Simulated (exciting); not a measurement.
# Sn L₃-edge absorption of SnS2 (Berndtite-2T), all-electron BSE, part 2 of 3

How far do the exchange and direct terms reshape the Sn L₃ edge of SnS2 (Berndtite-2T)?

exciting sodium; X-ray absorption, core-level Bethe-Salpeter equation, exchange and statically screened direct term, Tamm-Dancoff, all-electron LAPW+lo PBEsol.

So far. Step 3 (A richer basis for the empty states): Against the first ground state the total energy moves by -8 meV an atom and the gap by 0.00 eV.

The database entry behind the starting cell differs from later determinations by our own check (c about 0.5 % short), so it need not match the best structure at ambient conditions.

## Step 4: Screening, kernels and BSE for Sn atom 1

The absorber has 6 S at 2.56 Å (octahedral, site symmetry -3m).

Contents of input.xml:

```
<input>
  <title>SnS2</title>
  <structure speciespath="." autormt="false" epslat="1.0e-5">
    <crystal>
      <basevect>6.8767133663 0.0000000000 0.0000000000</basevect>
      <basevect>-3.4383566831 5.9554084698 0.0000000000</basevect>
      <basevect>0.0000000000 0.0000000000 11.0889128973</basevect>
    </crystal>
    <species speciesfile="Sn.xml" rmt="2.300">
      <atom coord="0.0000000000 0.0000000000 0.0000000000"/>
    </species>
    <species speciesfile="S.xml" rmt="2.300">
      <atom coord="0.6666666667 0.3333333333 0.7500000000"/>
      <atom coord="0.3333333333 0.6666666667 0.2500000000"/>
    </species>
  </structure>
  <groundstate do="skip" xctype="GGA_PBE_SOL" ngridk="5 5 2" rgkmax="7" gmaxvr="14" nempty="8" swidth="0.001" maxscl="100" epsengy="1e-5"/>
  <xs xstype="BSE" ngridk="5 5 2" ngridq="5 5 2" vkloff="0.097 0.273 0.493" rgkmax="7" nempty="29" gqmax="3" lmaxapwwf="5" lmaxemat="3" broad="0.05071" tevout="true">
    <energywindow intv="141.134 142.751" points="439"/>
    <screening screentype="full" nempty="50"/>
    <BSE xas="true" xasspecies="1" xasatom="1" xasedge="L3" bsetype="singlet" nstlxas="1 25"/>
    <qpointset>
      <qpoint>0 0 0</qpoint>
    </qpointset>
    <plan>
      <doonly task="xsgeneigvec"/>
      <doonly task="writepmatxs"/>
      <doonly task="scrgeneigvec"/>
      <doonly task="scrwritepmat"/>
      <doonly task="screen"/>
      <doonly task="scrcoulint"/>
    </plan>
  </xs>
</input>
```

Contents of input.xml for the exchange start (cutoff and plan only):

```
  gqmax="2"
  <plan>
    <doonly task="exccoulint"/>
  </plan>
```

Contents of input.xml for the last start (plan only):

```
  <plan>
    <doonly task="bse"/>
  </plan>
```

Launch:

```
> OMP_NUM_THREADS=1 mpirun -n 2 exciting
> OMP_NUM_THREADS=1 mpirun -n 2 exciting
> OMP_NUM_THREADS=2 exciting
```

Numbers of over 12 decimals in the logs are rounded to 6 here.

Log:

```text
| EXCITING SODIUM started for task xsgeneigvec ( 301)                          =
One-shot GS runs for BSE calculations
One-shot GS runs for k+qmt/2 grids
Info(xsgeneigvec): Generating eigenvectors for Q-point      1
Info(xsgeneigvec): Generation of eigenvectors finished
| EXCITING SODIUM started for task writepmatxs ( 320)                          =
Info(writepmatxs): Momentum matrix elements finished
| EXCITING SODIUM started for task scrgeneigvec ( 401)                         =
One-shot GS runs for BSE calculations
One-shot GS runs for k+qmt/2 grids
Info(xsgeneigvec): Generating eigenvectors for Q-point      1
Using screening GS parameters.
Info(xsgeneigvec): Generation of eigenvectors finished
| EXCITING SODIUM started for task scrwritepmat ( 420)                         =
Info(writepmatxs): Momentum matrix elements finished
Info(scrwritepmat): Momentum matrix elements for screening finished
| EXCITING SODIUM started for task screen ( 430)                               =
Info(screenlauncher): Calculating screening for unshifted q-grid.
Info(screenlauncher): Number of q points:      10
Info(screenlauncher): lowest (partially)  unoccupied state:     17
Info(screenlauncher): highest (partially) occupied state  :     16
Info(screenlauncher): number of occupied states considered:   16
Info(screenlauncher): number of unoccupied states considered:   51
Info(screenlauncher): Starting loop over q-points
Info(screenlauncher): Screening for unshifted q-grid finished
Info(screenlauncher): Screening finished
| EXCITING SODIUM started for task scrcoulint ( 440)                           =
Info(scrcoulintlauncher): Setting up screened Coulomb interaction matrix W.
Info(scrcoulintlauncher): Using momentum transfer vectors from list :   1 to  1
Info(scrcoulintlauncher): Calculating screened Coulomb interaction matrix W
Info(scrcoulintlauncher): Momentum transfer list index: iqmt=  1
Info(scrcoulintlauncher): Momentum transfer: vqmtl=   0.000   0.000   0.000
Info(scrcoulintlauncher): Calculating RR block of W
Info(scrcoulint): Inspecting occupations...
Info(setranges_modxs): Number of non-reduced k-points:       50
Info(setranges_modxs): Number of states considered:       46
Info(setranges_modxs): Number of (partially) occupied states:       30
Info(setranges_modxs): Highest (partially) occupied states:       16
Info(setranges_modxs): Number of (partially) unoccupied states:       30
Info(setranges_modxs): Lowest (partially) unoccupied states:       17
Info(scrcoulint): Selecting transitions...
Info(select_transitions): Inspecting transitions in the  band interval:
  lowest occupied state:   7
  highest occupied state:  10
  lowest unoccupied state:  17
  highest unoccupied state:  41
  Opening gap with a scissor of:      0.000/H      0.000/eV
Info(select_transitions): Number of participating transitions:    5000
Info(scrcoulint): Size of file SCCLI will be about     0.189990 GB
Info(scrcoulint): Using q-grid
Info(scrcoulint): Number of reduced q-points:     10
Info(scrcoulint): Number of non-reduced q-points:     50
Info(scrcoulint): Calculating W(G1,G2,qr) fourier coefficients
Info(scrcoulint): Calculating W matrix elements
Info(scrcoulintlauncher): Screened coulomb interaction finished for iqmt=   1
| EXCITING SODIUM started for task exccoulint ( 441)                           =
Info(exccoulintlauncher): Setting up exchange interaction matrix V.
Info(exccoulintlauncher): Using momentum transfer vectors from list :   1 to  1
Info(exccoulintlauncher):Calculating exchange interaction matrix V
Info(exccoulintlauncher): Momentum transfer list index: iqmt=  1
Info(exccoulintlauncher): Momentum transfer: vqmtl=   0.000   0.000   0.000
Info(exccoulintlauncher): Calculating RR block of V
Info(exccoulint): Inspecting occupations...
Info(setranges_modxs): Number of non-reduced k-points:       50
Info(setranges_modxs): Number of states considered:       46
Info(setranges_modxs): Number of (partially) occupied states:       30
Info(setranges_modxs): Highest (partially) occupied states:       16
Info(setranges_modxs): Number of (partially) unoccupied states:       30
Info(setranges_modxs): Lowest (partially) unoccupied states:       17
Info(exccoulint): Selecting transitions...
Info(select_transitions): Inspecting transitions in the  band interval:
  lowest occupied state:   7
  highest occupied state:  10
  lowest unoccupied state:  17
  highest unoccupied state:  41
  Opening gap with a scissor of:      0.000/H      0.000/eV
Info(select_transitions): Number of participating transitions:    5000
Info(exccoulint): Size of file EXCLI will be about     0.189990 GB
Info(exccoulint): Generating plane wave matrix elements for momentum transfer iqmt=   1
  Timing (in seconds)	   :     471.454
Info(exccoulint): Generating V matrix elements
Info(exccoulint): Zeroing Coulomb potential at G+qmt index:  1
Info(exccoulintlauncher): Exchange interaction finished for iqmt=   1
| EXCITING SODIUM started for task bse ( 445)                                  =
Info(bselauncher): Init time:    0.773448
Info(bselauncher): Setting up and diagonalizing BSE Hamiltonian.
Info(bselauncher): Using momentum transfer vectors from list :   1 to  1
Info(bselauncher): Distributing qmt-points over   1 processes.
Info(bselauncher): BSE type: singlet
Info(bselauncher): Momentum transfer list index: iqmt=  1
Info(bselauncher): Momentum transfer: vqmtl=   0.000   0.000   0.000
Info(bse): Inspecting occupations...
Info(setranges_modxs): Number of non-reduced k-points:       50
Info(setranges_modxs): Number of states considered:       46
Info(setranges_modxs): Number of (partially) occupied states:       30
Info(setranges_modxs): Highest (partially) occupied states:       16
Info(setranges_modxs): Number of (partially) unoccupied states:       30
Info(setranges_modxs): Lowest (partially) unoccupied states:       17
Info(select_transitions): Inspecting transitions in the  band interval:
  lowest occupied state:   7
  highest occupied state:  10
  lowest unoccupied state:  17
  highest unoccupied state:  41
  Opening gap with a scissor of:      0.000/H      0.000/eV
Info(select_transitions): Number of participating transitions:    5000
Info(bse): Selecting transitions...
Info(bse):bsegap (eV):  3852.252044
Info(bse): Assembling BSE matrix
  RR/RA blocks of global BSE-Hamiltonian:
  Size of the Hamiltonian:    5000
  Number of k-points:      50
  Distributing matrix to   1 processes
  Local matrix shape   5000 x  5000
Info(bse): max local RAM needed for BSE matrices ~     0.372529 GB
Info(setup_bse_block): Setting up RR part of hamiltonian
Info(setup_bse_block): Singlet spin state
Info(bse): Diagonalizing RR Hamiltonian (TDA)
Info(bse): Invoking Lapack routine ZHEEVR
      5000 eigen solutions found in the interval:
         i1=       1 i2=    5000
Info(bse): Writing excition energies and oscillator strengths to text file.
Info(makespectrum_dist): Making spectrum using formula for coupling with time reversed AR basis.
Info(makespectrum_dist): Using formalism for vanishing momentum transfer.
Info(writederived): Writing quantities derived from the macroscopic dielectric function.
Info(bselauncher): Spectrum finished for iqmt=  1
Info(bselauncher): All done for BSE type singlet
```

Wall time 15 min (2 MPI ranks of Arm Neoverse V2, shared host).

Wall time by task: xsgeneigvec 4.3 s, writepmatxs 7.8 s, scrgeneigvec 3 s, scrwritepmat 2.2 s, screen 83 s, scrcoulint 3.4 min, exccoulint 7.9 min, bse 88 s.

The Sn L₃ spectrum of Sn atom 1 (energy from the Kohn–Sham onset, core level to the lowest empty state found on the meshes used, 3852.25 eV; the shifted mesh sets it, since it comes nearer the band minimum than the ground-state mesh; Im ε scaled to the maximum of the singlet run; cut below the end of the band set):

```csv
E (eV),isotropic,ε ⊥ c,ε ∥ c
-8.5,0.03,0.03,0.03
-8.0,0.03,0.03,0.03
-7.5,0.03,0.03,0.03
-7.0,0.04,0.04,0.03
-6.5,0.04,0.04,0.04
-6.0,0.04,0.04,0.04
-5.5,0.05,0.05,0.05
-5.0,0.05,0.05,0.05
-4.5,0.06,0.06,0.06
-4.0,0.07,0.07,0.07
-3.5,0.08,0.08,0.08
-3.0,0.10,0.10,0.10
-2.5,0.13,0.13,0.12
-2.0,0.16,0.17,0.16
-1.5,0.21,0.22,0.20
-1.0,0.25,0.26,0.23
-0.5,0.26,0.27,0.24
0.0,0.26,0.27,0.24
0.5,0.26,0.26,0.25
1.0,0.25,0.26,0.25
1.5,0.26,0.26,0.26
2.0,0.29,0.29,0.29
2.5,0.34,0.34,0.33
3.0,0.42,0.42,0.41
3.5,0.52,0.52,0.51
4.0,0.63,0.63,0.62
4.5,0.70,0.71,0.70
5.0,0.73,0.73,0.73
5.5,0.72,0.72,0.73
6.0,0.72,0.72,0.74
6.5,0.74,0.74,0.75
7.0,0.76,0.77,0.76
7.5,0.78,0.79,0.78
8.0,0.80,0.80,0.79
8.5,0.80,0.79,0.80
9.0,0.79,0.78,0.80
9.5,0.77,0.76,0.80
10.0,0.76,0.74,0.79
10.5,0.75,0.74,0.79
11.0,0.76,0.75,0.79
11.5,0.78,0.77,0.80
12.0,0.81,0.81,0.81
12.5,0.83,0.84,0.82
13.0,0.84,0.86,0.82
13.5,0.85,0.86,0.82
14.0,0.86,0.87,0.85
14.5,0.89,0.89,0.88
15.0,0.93,0.93,0.93
15.5,0.97,0.97,0.98
16.0,1.00,0.99,1.00
16.5,1.00,1.00,1.00
17.0,0.97,0.98,0.96
17.5,0.94,0.96,0.91
18.0,0.90,0.92,0.86
18.5,0.85,0.87,0.82
19.0,0.81,0.83,0.78
```

Maxima (height): 8.2 eV (0.80) and 16.3 eV (1.00).

The Hamiltonian has 5000 rows. The lowest groups of eigenvalues and the brightest ones, on the scale above. Core spinors bring spin-forbidden partners, so dark means forbidden by spin or by symmetry, and the shifted mesh splits states that symmetry would keep together:

```csv
energy (eV),states within 10 meV,relative strength
-0.995,4,1.00
-0.308,4,0.10
-0.188,4,0.061
-0.164,4,0.047
-0.046,4,0.029
-0.020,4,0.023
4.252,4,0.22
4.460,8,0.48
6.641,4,0.23
6.745,4,0.21
7.360,8,0.23
16.004,8,0.25
```

## Step 5: Independent particles

Changes to input.xml since step 4:

```diff
@@ -20,3 +20,3 @@
     <screening screentype="full" nempty="50"/>
-    <BSE xas="true" xasspecies="1" xasatom="1" xasedge="L3" bsetype="singlet" nstlxas="1 25"/>
+    <BSE xas="true" xasspecies="1" xasatom="1" xasedge="L3" bsetype="IP" nstlxas="1 25"/>
     <qpointset>
@@ -25,8 +25,3 @@
     <plan>
-      <doonly task="xsgeneigvec"/>
-      <doonly task="writepmatxs"/>
-      <doonly task="scrgeneigvec"/>
-      <doonly task="scrwritepmat"/>
-      <doonly task="screen"/>
-      <doonly task="scrcoulint"/>
+      <doonly task="bse"/>
     </plan>
```

Launch:

```
> OMP_NUM_THREADS=2 exciting
```

Log:

```text
| EXCITING SODIUM started for task bse ( 445)                                  =
Info(bselauncher): Init time:    0.772091
Info(bselauncher): Setting up and diagonalizing BSE Hamiltonian.
Info(bselauncher): Using momentum transfer vectors from list :   1 to  1
Info(bselauncher): Distributing qmt-points over   1 processes.
Info(bselauncher): BSE type: IP
Info(bselauncher): Momentum transfer list index: iqmt=  1
Info(bselauncher): Momentum transfer: vqmtl=   0.000   0.000   0.000
Info(bse): Inspecting occupations...
Info(setranges_modxs): Number of non-reduced k-points:       50
[...]
highest unoccupied state:  41
  Opening gap with a scissor of:      0.000/H      0.000/eV
Info(select_transitions): Number of participating transitions:    5000
Info(bse): Selecting transitions...
Info(bse):bsegap (eV):  3852.252044
Info(bse): IP requested, nothing much to do
Info(bse): Writing excition energies and oscillator strengths to text file.
Info(makespectrum_dist): Making spectrum using formula for coupling with time reversed AR basis.
Info(makespectrum_dist): Using formalism for vanishing momentum transfer.
Info(writederived): Writing quantities derived from the macroscopic dielectric function.
Info(bselauncher): Spectrum finished for iqmt=  1
Info(bselauncher): All done for BSE type IP
```

The job ended after 1.5 s (2 threads).

Maxima (height): 1.2 eV (0.24), 9.4 eV (0.70) and 18.0 eV (1.08). Against the singlet run the r.m.s. difference is 19 %. Moving the earlier curve by +1.8 eV leaves 9 %. The highest maximum lies at 18.0 eV (1.08), against 16.3 eV (1.00).

## Step 6: Exchange alone

Changes to input.xml since step 5:

```diff
@@ -20,3 +20,3 @@
     <screening screentype="full" nempty="50"/>
-    <BSE xas="true" xasspecies="1" xasatom="1" xasedge="L3" bsetype="IP" nstlxas="1 25"/>
+    <BSE xas="true" xasspecies="1" xasatom="1" xasedge="L3" bsetype="RPA" nstlxas="1 25"/>
     <qpointset>
```

Launch:

```
> OMP_NUM_THREADS=2 exciting
```

Log:

```text
| EXCITING SODIUM started for task bse ( 445)                                  =
Info(bselauncher): Init time:    0.772624
Info(bselauncher): Setting up and diagonalizing BSE Hamiltonian.
Info(bselauncher): Using momentum transfer vectors from list :   1 to  1
Info(bselauncher): Distributing qmt-points over   1 processes.
Info(bselauncher): BSE type: RPA
Info(bselauncher): Momentum transfer list index: iqmt=  1
Info(bselauncher): Momentum transfer: vqmtl=   0.000   0.000   0.000
Info(bse): Inspecting occupations...
Info(setranges_modxs): Number of non-reduced k-points:       50
[...]
Info(setup_bse_block): Setting up RR part of hamiltonian
Info(setup_bse_block): Using RPA approximation
Info(bse): Diagonalizing RR Hamiltonian (TDA)
Info(bse): Invoking Lapack routine ZHEEVR
      5000 eigen solutions found in the interval:
         i1=       1 i2=    5000
Info(bse): Writing excition energies and oscillator strengths to text file.
Info(makespectrum_dist): Making spectrum using formula for coupling with time reversed AR basis.
Info(makespectrum_dist): Using formalism for vanishing momentum transfer.
Info(writederived): Writing quantities derived from the macroscopic dielectric function.
Info(bselauncher): Spectrum finished for iqmt=  1
Info(bselauncher): All done for BSE type RPA
```

Wall time 90 s (2 threads).

Maxima (height): 1.2 eV (0.24), 9.4 eV (0.70) and 18.0 eV (1.08). The spectrum is that of the independent-particle run within 1 %.

## Step 7: Direct term alone

Changes to input.xml since step 6:

```diff
@@ -20,3 +20,3 @@
     <screening screentype="full" nempty="50"/>
-    <BSE xas="true" xasspecies="1" xasatom="1" xasedge="L3" bsetype="RPA" nstlxas="1 25"/>
+    <BSE xas="true" xasspecies="1" xasatom="1" xasedge="L3" bsetype="triplet" nstlxas="1 25"/>
     <qpointset>
```

Launch:

```
> OMP_NUM_THREADS=2 exciting
```

Log:

```text
| EXCITING SODIUM started for task bse ( 445)                                  =
Info(bselauncher): Init time:    0.774452
Info(bselauncher): Setting up and diagonalizing BSE Hamiltonian.
Info(bselauncher): Using momentum transfer vectors from list :   1 to  1
Info(bselauncher): Distributing qmt-points over   1 processes.
Info(bselauncher): BSE type: triplet
Info(bselauncher): Momentum transfer list index: iqmt=  1
Info(bselauncher): Momentum transfer: vqmtl=   0.000   0.000   0.000
Info(bse): Inspecting occupations...
[...]
Info(setup_bse_block): Setting up RR part of hamiltonian
Info(setup_bse_block): Triplet spin state
Info(bse): Diagonalizing RR Hamiltonian (TDA)
Info(bse): Invoking Lapack routine ZHEEVR
      5000 eigen solutions found in the interval:
         i1=       1 i2=    5000
Info(bse): Writing excition energies and oscillator strengths to text file.
Info(makespectrum_dist): Making spectrum using formula for coupling with time reversed AR basis.
Info(makespectrum_dist): Using formalism for vanishing momentum transfer.
Info(writederived): Writing quantities derived from the macroscopic dielectric function.
Info(bselauncher): Spectrum finished for iqmt=  1
Info(bselauncher): All done for BSE type triplet
```

It took 87 s on 2 threads.

Maxima (height): 8.2 eV (0.80) and 16.3 eV (1.00). The spectrum is that of the singlet run within 1 %.

[end of part 2 of 3]

[Banner, clock and machine lines of the logs are left out without a mark of their own.]

[Logs are printed without paths, hosts, clocks, repeated set-up lines and the standing remarks that a program may print on its own settings, such as how far it seeks lower states.]

[Hosts, paths, dates, database ids (printed as entryN), source tags and the programs' standing remarks are cut or masked in the printed files.]
